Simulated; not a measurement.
# Si3N4 (P6_3/m): As_Si, q = 0

How does the lattice of Si3N4 (P6_3/m) respond to As_Si at charge 0, and which states lie at the filling edge? The model is a cell of 126 host atoms with 1 Si taken out and 1 As put in.

Calculated with an electronic-structure code; plane-wave PAW DFT, PBEsol; relaxation and single points of a defect supercell.

## 1. Set-up

The cell holds 126 atoms: 53 Si, 72 N and 1 As. Cell: a = 13.206 Å, b = 13.206 Å, c = 8.731 Å, α = 90.0°, β = 90.0°, γ = 120.0°. It derives from Si3N4 (space group P6_3/m). Nearest the centre at fractional (0.353, 0.473, 0.583): As44 at 0.00 Å, N62 at 1.73 Å, N113 at 1.74 Å, N71 at 1.74 Å, N67 at 1.74 Å, Si86 at 2.91 Å, Si2 at 2.91 Å, Si56 at 3.00 Å.

Known beforehand: the electronic dielectric constant, (4.29, 4.29, 4.37), and the static one, (8.29, 8.29, 8.25), from a response run on this crystal (DFPT, PBEsol) at that run's own cell.

The cell's shortest repeat is 8.7 Å.

The total moment is held at 1 μB.

## 2. Relaxation, PBEsol

Each atom starts 0.05 Å or so off its site in a random direction: a symmetric start keeps its symmetry, and would miss off-centre moves and Jahn–Teller distortions. Forces are taken at one point at (¼, ¼, ¼). The electron count is odd, so at least one spin is unpaired; this run locks the moment at 1 μB.

File q0_M1.relax/input.yaml:

```yaml
crystal:
  lattice:
    - [11.43668588, 6.60297367, 0.0]
    - [-11.43668588, 6.60297367, 0.0]
    - [0.0, 0.0, 8.73076733]
  atoms:
    - { symbol: Si, position: [0.01950046, 0.80655545, 0.25] }
    - { symbol: Si, position: [0.3528338, 0.47322211, 0.25] }
    - { symbol: Si, position: [0.68616713, 0.13988878, 0.25] }
    - { symbol: Si, position: [0.21294502, 0.01950046, 0.08333333] }
    - { symbol: Si, position: [0.54627835, 0.68616713, 0.08333333] }
    - { symbol: Si, position: [0.87961168, 0.3528338, 0.08333333] }
    - { symbol: Si, position: [0.13988878, 0.45372165, 0.08333333] }
    - { symbol: Si, position: [0.47322211, 0.12038832, 0.08333333] }
    - { symbol: Si, position: [0.80655545, 0.78705498, 0.08333333] }
    - { symbol: Si, position: [0.19344455, 0.21294502, 0.25] }
    - { symbol: Si, position: [0.52677789, 0.87961168, 0.25] }
    - { symbol: Si, position: [0.86011122, 0.54627835, 0.25] }
    - { symbol: Si, position: [0.12038832, 0.6471662, 0.25] }
    - { symbol: Si, position: [0.45372165, 0.31383287, 0.25] }
    - { symbol: Si, position: [0.78705498, 0.98049954, 0.25] }
    - { symbol: Si, position: [0.31383287, 0.86011122, 0.08333333] }
    - { symbol: Si, position: [0.6471662, 0.52677789, 0.08333333] }
    - { symbol: Si, position: [0.98049954, 0.19344455, 0.08333333] }
    - { symbol: "N", position: [0.0, 0.66666667, 0.25] }
    - { symbol: "N", position: [0.33333333, 0.33333333, 0.25] }
    - { symbol: "N", position: [0.66666667, 0.0, 0.25] }
    - { symbol: "N", position: [0.0, 0.33333333, 0.08333333] }
    - { symbol: "N", position: [0.33333333, 0.0, 0.08333333] }
    - { symbol: "N", position: [0.66666667, 0.66666667, 0.08333333] }
    - { symbol: "N", position: [0.21345843, 0.45653274, 0.25] }
    - { symbol: "N", position: [0.54679176, 0.12319941, 0.25] }
    - { symbol: "N", position: [0.8801251, 0.78986608, 0.25] }
    - { symbol: "N", position: [0.09025902, 0.8801251, 0.08333333] }
    - { symbol: "N", position: [0.42359235, 0.54679176, 0.08333333] }
    - { symbol: "N", position: [0.75692569, 0.21345843, 0.08333333] }
    - { symbol: "N", position: [0.12319941, 0.57640765, 0.08333333] }
    - { symbol: "N", position: [0.45653274, 0.24307431, 0.08333333] }
    - { symbol: "N", position: [0.78986608, 0.90974098, 0.08333333] }
    - { symbol: "N", position: [0.21013392, 0.09025902, 0.25] }
    - { symbol: "N", position: [0.54346726, 0.75692569, 0.25] }
    - { symbol: "N", position: [0.87680059, 0.42359235, 0.25] }
    - { symbol: "N", position: [0.1198749, 0.21013392, 0.08333333] }
    - { symbol: "N", position: [0.45320824, 0.87680059, 0.08333333] }
    - { symbol: "N", position: [0.78654157, 0.54346726, 0.08333333] }
    - { symbol: "N", position: [0.24307431, 0.78654157, 0.25] }
    - { symbol: "N", position: [0.57640765, 0.45320824, 0.25] }
    - { symbol: "N", position: [0.90974098, 0.1198749, 0.25] }
    - { symbol: Si, position: [0.01950046, 0.80655545, 0.58333333] }
    - { symbol: As, position: [0.3528338, 0.47322211, 0.58333333] }
    - { symbol: Si, position: [0.68616713, 0.13988878, 0.58333333] }
    - { symbol: Si, position: [0.21294502, 0.01950046, 0.41666667] }
    - { symbol: Si, position: [0.54627835, 0.68616713, 0.41666667] }
    - { symbol: Si, position: [0.87961168, 0.3528338, 0.41666667] }
    - { symbol: Si, position: [0.13988878, 0.45372165, 0.41666667] }
    - { symbol: Si, position: [0.47322211, 0.12038832, 0.41666667] }
    - { symbol: Si, position: [0.80655545, 0.78705498, 0.41666667] }
    - { symbol: Si, position: [0.19344455, 0.21294502, 0.58333333] }
    - { symbol: Si, position: [0.52677789, 0.87961168, 0.58333333] }
    - { symbol: Si, position: [0.86011122, 0.54627835, 0.58333333] }
    - { symbol: Si, position: [0.12038832, 0.6471662, 0.58333333] }
    - { symbol: Si, position: [0.45372165, 0.31383287, 0.58333333] }
    - { symbol: Si, position: [0.78705498, 0.98049954, 0.58333333] }
    - { symbol: Si, position: [0.31383287, 0.86011122, 0.41666667] }
    - { symbol: Si, position: [0.6471662, 0.52677789, 0.41666667] }
    - { symbol: Si, position: [0.98049954, 0.19344455, 0.41666667] }
    - { symbol: "N", position: [0.0, 0.66666667, 0.58333333] }
    - { symbol: "N", position: [0.33333333, 0.33333333, 0.58333333] }
    - { symbol: "N", position: [0.66666667, 0.0, 0.58333333] }
    - { symbol: "N", position: [0.0, 0.33333333, 0.41666667] }
    - { symbol: "N", position: [0.33333333, 0.0, 0.41666667] }
    - { symbol: "N", position: [0.66666667, 0.66666667, 0.41666667] }
    - { symbol: "N", position: [0.21345843, 0.45653274, 0.58333333] }
    - { symbol: "N", position: [0.54679176, 0.12319941, 0.58333333] }
    - { symbol: "N", position: [0.8801251, 0.78986608, 0.58333333] }
    - { symbol: "N", position: [0.09025902, 0.8801251, 0.41666667] }
    - { symbol: "N", position: [0.42359235, 0.54679176, 0.41666667] }
    - { symbol: "N", position: [0.75692569, 0.21345843, 0.41666667] }
    - { symbol: "N", position: [0.12319941, 0.57640765, 0.41666667] }
    - { symbol: "N", position: [0.45653274, 0.24307431, 0.41666667] }
    - { symbol: "N", position: [0.78986608, 0.90974098, 0.41666667] }
    - { symbol: "N", position: [0.21013392, 0.09025902, 0.58333333] }
    - { symbol: "N", position: [0.54346726, 0.75692569, 0.58333333] }
    - { symbol: "N", position: [0.87680059, 0.42359235, 0.58333333] }
    - { symbol: "N", position: [0.1198749, 0.21013392, 0.41666667] }
    - { symbol: "N", position: [0.45320824, 0.87680059, 0.41666667] }
    - { symbol: "N", position: [0.78654157, 0.54346726, 0.41666667] }
    - { symbol: "N", position: [0.24307431, 0.78654157, 0.58333333] }
    - { symbol: "N", position: [0.57640765, 0.45320824, 0.58333333] }
    - { symbol: "N", position: [0.90974098, 0.1198749, 0.58333333] }
    - { symbol: Si, position: [0.01950046, 0.80655545, 0.91666667] }
    - { symbol: Si, position: [0.3528338, 0.47322211, 0.91666667] }
    - { symbol: Si, position: [0.68616713, 0.13988878, 0.91666667] }
    - { symbol: Si, position: [0.21294502, 0.01950046, 0.75] }
    - { symbol: Si, position: [0.54627835, 0.68616713, 0.75] }
    - { symbol: Si, position: [0.87961168, 0.3528338, 0.75] }
    - { symbol: Si, position: [0.13988878, 0.45372165, 0.75] }
    - { symbol: Si, position: [0.47322211, 0.12038832, 0.75] }
    - { symbol: Si, position: [0.80655545, 0.78705498, 0.75] }
    - { symbol: Si, position: [0.19344455, 0.21294502, 0.91666667] }
    - { symbol: Si, position: [0.52677789, 0.87961168, 0.91666667] }
    - { symbol: Si, position: [0.86011122, 0.54627835, 0.91666667] }
    - { symbol: Si, position: [0.12038832, 0.6471662, 0.91666667] }
    - { symbol: Si, position: [0.45372165, 0.31383287, 0.91666667] }
    - { symbol: Si, position: [0.78705498, 0.98049954, 0.91666667] }
    - { symbol: Si, position: [0.31383287, 0.86011122, 0.75] }
    - { symbol: Si, position: [0.6471662, 0.52677789, 0.75] }
    - { symbol: Si, position: [0.98049954, 0.19344455, 0.75] }
    - { symbol: "N", position: [0.0, 0.66666667, 0.91666667] }
    - { symbol: "N", position: [0.33333333, 0.33333333, 0.91666667] }
    - { symbol: "N", position: [0.66666667, 0.0, 0.91666667] }
    - { symbol: "N", position: [0.0, 0.33333333, 0.75] }
    - { symbol: "N", position: [0.33333333, 0.0, 0.75] }
    - { symbol: "N", position: [0.66666667, 0.66666667, 0.75] }
    - { symbol: "N", position: [0.21345843, 0.45653274, 0.91666667] }
    - { symbol: "N", position: [0.54679176, 0.12319941, 0.91666667] }
    - { symbol: "N", position: [0.8801251, 0.78986608, 0.91666667] }
    - { symbol: "N", position: [0.09025902, 0.8801251, 0.75] }
    - { symbol: "N", position: [0.42359235, 0.54679176, 0.75] }
    - { symbol: "N", position: [0.75692569, 0.21345843, 0.75] }
    - { symbol: "N", position: [0.12319941, 0.57640765, 0.75] }
    - { symbol: "N", position: [0.45653274, 0.24307431, 0.75] }
    - { symbol: "N", position: [0.78986608, 0.90974098, 0.75] }
    - { symbol: "N", position: [0.21013392, 0.09025902, 0.91666667] }
    - { symbol: "N", position: [0.54346726, 0.75692569, 0.91666667] }
    - { symbol: "N", position: [0.87680059, 0.42359235, 0.91666667] }
    - { symbol: "N", position: [0.1198749, 0.21013392, 0.75] }
    - { symbol: "N", position: [0.45320824, 0.87680059, 0.75] }
    - { symbol: "N", position: [0.78654157, 0.54346726, 0.75] }
    - { symbol: "N", position: [0.24307431, 0.78654157, 0.91666667] }
    - { symbol: "N", position: [0.57640765, 0.45320824, 0.91666667] }
    - { symbol: "N", position: [0.90974098, 0.1198749, 0.91666667] }
  host:
    repeats: [1, 1, 3]
    atoms:
      - { symbol: Si, position: [0.01950046, 0.80655545, 0.75] }
      - { symbol: Si, position: [0.3528338, 0.47322211, 0.75] }
      # ... 40 more atoms of the perfect host
basis:
  ecutwfc: 420
  xc_grid: 2
hamiltonian:
  xc: pbesol
  pseudopotentials: { kind: paw, paw: { folder: soft_1 }, xc_functional: pbe }
kpoints:
  mp_grid: { grid: [1, 1, 1], shift: [0.25, 0.25, 0.25] }
magnetization:
  spin_polarized: true
  initial_magnetization: 1
  spin_locking: { lock_magnetization: hard }
scf:
  occupations: { method: fixed }
  max_iter: 80
output:
  forces: true
  charged_corrections:
    epsilon: [4.29, 4.29, 4.37]
    static_epsilon: [8.29, 8.29, 8.25]
    defect_position: [0.352834, 0.473222, 0.583333]
relax:
  f_tol: 0.02
  max_steps: 80
  random_displacement: { amplitude: 0.05, seed: 1198 }
checkpoint:
  write: "../q0_M1.relax.run"
  compress: false
  write_wavefunctions: true
  write_every: 100000
```

Started as:

```
$ dft run input.yaml --threads 4 --pin off --max-ram 15073MiB --backend cpu --events-out ev --progress --plain --runs-dir out
```

Numbers of over 12 decimals in the logs are rounded to 6 here.

Output:

```text
[... repeated set-up lines and file paths are left out, and long positions are rounded to six places ...]
Engine: dft, aarch64-unknown-linux-gnu
Pseudopotentials: kind: paw
Pseudopotential: Si, paw, valence charge 4, recommended cutoff 420 eV (normal), soft_1/Si.paw
Pseudopotential: N, paw, valence charge 5, recommended cutoff 420 eV (normal), soft_1/N.paw
Pseudopotential: As, paw, valence charge 15, recommended cutoff 420 eV (normal), soft_1/As.paw
Functional definition: PBEsol
  exchange = pbesol_x
  correlation = pbesol_c
Crystal: 126 atoms, lattice volume = 1318.628 Å³
Basis set: ecut = 420 eV, 25805 PW (Γ), exchange–correlation on 180×180×120 points (8 copies of the dense FFT grid, shifted against one another)
Bands: 420, of which v1, the nominal top of the filled ones, is band 294 counted from 1 (293 counted from 0)
Symmetry: 1 space group operations
k-points: 1
Non-local potential: Si, projectors of the file, l = 0: 2, l = 1: 2, l = 2: 1
Non-local potential: N, projectors of the file, l = 0: 2, l = 1: 2, l = 2: 1
Non-local potential: As, projectors of the file, l = 0: 2, l = 1: 2, l = 2: 3, l = 3: 1
PAW form: soft (Blöchl's): semilocal exchange-correlation on the pseudo side does not see the compensation charge
PAW frozen core: Si, regenerated for the run's functional, and the local potential with it (the file was generated under x = pbe(κ = 0.804, μ = 0.219515), c = pbe(β = 0.066725))
PAW frozen core: N, regenerated for the run's functional, and the local potential with it (the file was generated under x = pbe(κ = 0.804, μ = 0.219515), c = pbe(β = 0.066725))
PAW frozen core: As, regenerated for the run's functional, and the local potential with it (the file was generated under x = pbe(κ = 0.804, μ = 0.219515), c = pbe(β = 0.066725))
PAW one-centre angular grid: Si, 110 points (default); XC on 64 Gauss nodes
PAW one-centre angular grid: N, 110 points (default); XC on 64 Gauss nodes
PAW one-centre angular grid: As, 590 points (default); XC on 64 Gauss nodes
Initial density: superposition of atomic densities (chi_scale 0.1, normalization cell, long waves kept (reshape's long-wave potential 0.15 eV rms))
Starting moments: Σ|m| = 1 μB on 126 of 126 sites
Initial wavefunctions: pseudopotential atomic-orbital guess
Functional: x = pbesol(κ = 0.804, μ = 0.123457), c = pbesol(β = 0.046)
SCF iter   1: F=—  HF=-65241.597828 eV  |F-HF|=—  |Δ(HF+E_count)|=         —  Δρ=7.45e-2 (↑7.39e-2 ↓7.45e-2)  dr2=3.08e2  dr2_m=2.97e-2  M=1.000 μB ∫|m|=1.013 μB  β_m=0.30  ethr=3.10e-3  ⟨swp⟩=6.0  Hψ=3318  notcnv=0  defer=244
preconditioner: auto → Resta (q_TF=auto, 2.384 Å⁻¹)  ε∞=3.6  [insulator: Δε(μ)=0.265 eV  Ē_g=15.369 eV  n_scr=282 (ndim 8)  ℏωp=24.6 eV  f_vac=0.010  ε∞_Penn≈3.6]
spin=Collinear: Resta preconditioning applied to the charge; magnetization (m = ρ↑ − ρ↓) channel mixes plain (no charge-response kernel on spin).
SCF iter   2: F=—  HF=-65167.083577 eV  |F-HF|=—  |Δ(HF+E_count)|=    7.45e1  Δρ=3.81e-2 (↑3.76e-2 ↓3.81e-2)  dr2=7.85e1  dr2_m=2.28e-2  M=1.000 μB ∫|m|=1.018 μB  β_m=0.44  ethr=3.10e-3  ⟨swp⟩=3.0  Hψ=1447  notcnv=0  defer=246
SCF iter   3: F=—  HF=-65144.804677 eV  |F-HF|=—  |Δ(HF+E_count)|=    2.23e1  Δρ=1.39e-2 (↑1.38e-2 ↓1.39e-2)  dr2=5.36e0  dr2_m=8.14e-3  M=1.000 μB ∫|m|=1.152 μB  β_m=0.69  ethr=3.10e-3  ⟨swp⟩=4.5  Hψ=1317  notcnv=0  defer=246
SCF iter   4: F=—  HF=-65143.964541 eV  |F-HF|=—  |Δ(HF+E_count)|=   8.40e-1  Δρ=1.96e-3 (↑1.88e-3 ↓1.96e-3)  dr2=1.46e-1  dr2_m=3.31e-4  M=1.000 μB ∫|m|=1.111 μB  β_m=0.74  ethr=9.14e-4  ⟨swp⟩=5.0  Hψ=1445  notcnv=0  defer=248
SCF iter   5: F=—  HF=-65143.983664 eV  |F-HF|=—  |Δ(HF+E_count)|=   1.91e-2  Δρ=6.50e-4 (↑6.50e-4 ↓6.38e-4)  dr2=2.50e-2  dr2_m=7.80e-5  M=1.000 μB ∫|m|=1.083 μB  β_m=0.79  ethr=2.49e-5  ⟨swp⟩=3.5  Hψ=1191  notcnv=0  defer=249
SCF iter   6: F=—  HF=-65143.995129 eV  |F-HF|=—  |Δ(HF+E_count)|=   1.15e-2  Δρ=3.33e-4 (↑3.33e-4 ↓3.09e-4)  dr2=6.33e-3  dr2_m=1.36e-5  M=1.000 μB ∫|m|=1.069 μB  β_m=0.79  ethr=4.26e-6  ⟨swp⟩=3.0  Hψ=1190  notcnv=0  defer=249
SCF iter   7: F=—  HF=-65143.998051 eV  |F-HF|=—  |Δ(HF+E_count)|=   2.92e-3  Δρ=8.64e-5 (↑8.64e-5 ↓8.23e-5)  dr2=5.30e-4  dr2_m=9.94e-7  M=1.000 μB ∫|m|=1.065 μB  β_m=0.89  ethr=1.08e-6  ⟨swp⟩=2.5  Hψ=1432  notcnv=0  defer=249
SCF iter   8: F=—  HF=-65143.998833 eV  |F-HF|=—  |Δ(HF+E_count)|=   7.82e-4  Δρ=6.98e-5 (↑6.98e-5 ↓6.35e-5)  dr2=2.64e-4  dr2_m=9.15e-7  M=1.000 μB ∫|m|=1.064 μB  β_m=0.77  ethr=9.03e-8  ⟨swp⟩=2.5  Hψ=1183  notcnv=0  defer=249
SCF iter   9: F=—  HF=-65143.998876 eV  |F-HF|=—  |Δ(HF+E_count)|=   4.31e-5  Δρ=1.33e-5 (↑1.33e-5 ↓1.33e-5)  dr2=1.06e-5  dr2_m=6.75e-8  M=1.000 μB ∫|m|=1.064 μB  β_m=0.87  ethr=4.50e-8  ⟨swp⟩=2.5  Hψ=1183  notcnv=0  defer=249
SCF iter  10: F=-65143.998892 eV  HF=-65143.998892 eV  |F-HF|=2.78e-7  |Δ(HF+E_count)|=   1.67e-5  Δρ=4.91e-6 (↑4.91e-6 ↓4.60e-6)  dr2=1.36e-6  dr2_m=9.67e-9  M=1.000 μB ∫|m|=1.064 μB  ethr=1.70e-9  ⟨swp⟩=3.5  Hψ=2018  notcnv=0
SCF 1 converged in 10 iterations: F = -65143.998892 eV  dr2 = 1.36e-6
  greatest PAW one-centre occupation: 1.000 electrons in one spin orbital (limit 2), on the As atom at site 43 (counted from 0), in its partial waves of l = 2
relax step   1: F+E_penalty+E_count = -65143.99889208 eV  Δ(F+E_penalty+E_count) = +0.000e0 eV  max|allowed force component| = 5.169e0 eV/Å  Δτ_max = 0.0000 Å  (10 SCF iters, dr2 threshold 1.00e-5 eV, accepted)
[...]
relax step   2: F+E_penalty+E_count = -65147.59215886 eV  Δ(F+E_penalty+E_count) = -3.593e0 eV  max|allowed force component| = 3.390e0 eV/Å  Δτ_max = 0.0633 Å  (6 SCF iters, dr2 threshold 1.00e-4 eV, accepted)
relax step   3: F+E_penalty+E_count = -65149.68662596 eV  Δ(F+E_penalty+E_count) = -2.094e0 eV  max|allowed force component| = 6.104e-1 eV/Å  Δτ_max = 0.2000 Å  (7 SCF iters, dr2 threshold 1.00e-4 eV, accepted)
relax step   4: F+E_penalty+E_count = -65149.79753522 eV  Δ(F+E_penalty+E_count) = -1.109e-1 eV  max|allowed force component| = 3.569e-1 eV/Å  Δτ_max = 0.0986 Å  (6 SCF iters, dr2 threshold 2.33e-5 eV, accepted)
relax step   5: F+E_penalty+E_count = -65149.81239160 eV  Δ(F+E_penalty+E_count) = -1.486e-2 eV  max|allowed force component| = 1.390e-1 eV/Å  Δτ_max = 0.0366 Å  (6 SCF iters, dr2 threshold 7.96e-6 eV, accepted)
relax step   6: F+E_penalty+E_count = -65149.81680690 eV  Δ(F+E_penalty+E_count) = -4.415e-3 eV  max|allowed force component| = 9.589e-2 eV/Å  Δτ_max = 0.0356 Å  (7 SCF iters, dr2 threshold 2.93e-6 eV, accepted)
relax step   7: F+E_penalty+E_count = -65149.81787671 eV  Δ(F+E_penalty+E_count) = -1.070e-3 eV  max|allowed force component| = 3.069e-2 eV/Å  Δτ_max = 0.0317 Å  (7 SCF iters, dr2 threshold 1.39e-6 eV, accepted)
[...]
relax step   8: F+E_penalty+E_count = -65149.81810145 eV  Δ(F+E_penalty+E_count) = -2.247e-4 eV  max|allowed force component| = 7.119e-3 eV/Å  Δτ_max = 0.0069 Å  (7 SCF iters, accepted)
NSCF: frozen V_eff on 1 k-points
the band table was solved once a step of the walk had ended and its energy, with any forces and stress, was formed, with the checks that follow a solve (4395 applications of the Hamiltonian). They found nothing against the state; [...]
SCF converged after 7 iterations
Stability checked in part: among states of this total moment the steps that led to this state did not find it unstable. No probe was made; neither looks for a lower state of another moment (fixed_total_moment; see scf.lower_state_search)
Magnetization: 1.0000 μB (294.0000 up, 293.0000 down)
Absolute magnetization: 1.0708 μB (∫|ρ↑−ρ↓|, with the PAW one-centre terms)
Spin contamination: 0.0014 ħ² per cell (⟨S²⟩ above its minimum at these occupations)
Per-site moments (μB) at R_I (Å): [(0.000131487, 0.713739), (0.00351979, 0.697104), (0.000130105, 0.712119), [... 123 left out ...]
Free energy (F): -65149.818101 eV
Harris-Foulkes:  -65149.818101 eV  (|F-HF|=3.10e-9)
Internal energy: -65149.818101 eV  (E = F + TS)
E sigma→0 (E₀):  -65149.818101 eV
Fermi energy:    10.570168 (↑ 10.570168, ↓ 7.957281) eV
--- Per-component energies (eV) ---
  E_band       = 241.762564
  E_kinetic    = 12012.988347
  E_local      = -21007.245425  (includes V_loc(G=0)·N_el)
  E_nonlocal   = 3264.472546
  E_hartree    = 7922.540273
  E_xc         = -7389.953616
  E_vxc        = -8159.930151  (∫ρ·V_xc dr)
  E_paw        = -37271.022400  (= ΣΔE_a)
  E_vpaw       = -1713.667798  (= ΣTr[D̂ρ^β])
  E_aug_tail   = 0.064631  (compensation charges beyond the density's cutoff)
  E_ewald      = -22686.324719
  E_core_change = 4.662262  (= ΣΔE_core)
  E_smearing   = -0.000000  (= −TS)
  E_closure    = 0.000000  (closes the sum)
  Σ components = -65149.818101   (vs F -65149.818101, Δ=0.00e0)
--- Forces (eV/Å), atoms counted from 1 ---
  atom   1  Si     0.00087115     0.00009181    -0.00016329
  atom   2  Si    -0.00123975    -0.00383678    -0.00242548
  [... 41 atoms left out ...]
  atom  44  As    -0.00098409    -0.00711881    -0.00216871
  [... 2 atoms left out ...]
  atom  47  Si     0.00125800    -0.00183389     0.00000548
  [... 4 atoms left out ...]
  atom  52  Si    -0.00093183     0.00011764     0.00035789
  [... 3 atoms left out ...]
  atom  56  Si     0.00225594     0.00231193     0.00187299
  [... 5 atoms left out ...]
  atom  62  N     -0.00356330     0.00129943     0.00159012
  [... 4 atoms left out ...]
  atom  67  N      0.00285090     0.00444915     0.00159799
  [... 3 atoms left out ...]
  atom  71  N     -0.00113344     0.00666766    -0.00139887
  [... 14 atoms left out ...]
  atom  86  Si     0.00114707    -0.00199916     0.00195548
  [... 26 atoms left out ...]
  atom 113  N     -0.00312615     0.00439349     0.00069119
  [... 13 atoms left out ...]
  max |Σ_I F_I| component: 3.46e-5 eV/Å
--- Band table (eV) ---
  k-point 0 ↑: bands = ["-27.9159", "-27.9034", "-27.8849", "-27.8699", [... 412 left out ...] "17.1995", "17.2197", "17.2513", "17.2778"]
  k-point 0 ↓: bands = ["-27.8434", "-27.8318", "-27.7908", "-27.7904", [... 412 left out ...] "17.2052", "17.2274", "17.2572", "17.2826"]
--- Relaxed structure (8 steps of the walk, 8 accepted, 0 SCFs on fresh bases) ---
  F+E_penalty+E_count = -65149.81810145 eV   max|allowed force component| = 7.119e-3 eV/Å
  atoms:
    - { symbol: Si, position: [0.018881, 0.805343, 0.249574] }
    - { symbol: Si, position: [0.351067, 0.473614, 0.244905] }
    [... 41 atoms left out ...]
    - { symbol: As, position: [0.360607, 0.475380, 0.583456] }
    [... 2 atoms left out ...]
    - { symbol: Si, position: [0.550750, 0.691447, 0.412906] }
    [... 4 atoms left out ...]
    - { symbol: Si, position: [0.187901, 0.205705, 0.583490] }
    [... 3 atoms left out ...]
    - { symbol: Si, position: [0.454063, 0.310126, 0.583482] }
    [... 5 atoms left out ...]
    - { symbol: N, position: [0.329042, 0.320011, 0.583533] }
    [... 4 atoms left out ...]
    - { symbol: N, position: [0.208634, 0.452723, 0.583426] }
    [... 3 atoms left out ...]
    - { symbol: N, position: [0.427480, 0.556937, 0.395869] }
    [... 14 atoms left out ...]
    - { symbol: Si, position: [0.351058, 0.473593, 0.921997] }
    [... 26 atoms left out ...]
    - { symbol: N, position: [0.427545, 0.556856, 0.771011] }
    [... 13 atoms left out ...]
```

Wall time 8.4 min (4 threads of Arm Neoverse V1, shared host); peak memory 5.7 GiB.

(Part 1 of 2 ends here.)

[Logs are printed without paths, hosts, clocks, repeated set-up lines and the standing remarks that a program may print on its own settings, such as how far it seeks lower states.]

[Hosts, paths, dates, database ids (printed as entryN), source tags and the programs' standing remarks are cut or masked in the printed files.]

[A defect's name tells the site on which it was built; relaxed atoms can leave that site.]

[For some hosts the program warned that the k-mesh of the response run may be too coarse for force constants and the static dielectric constant; such warnings are not shown here.]
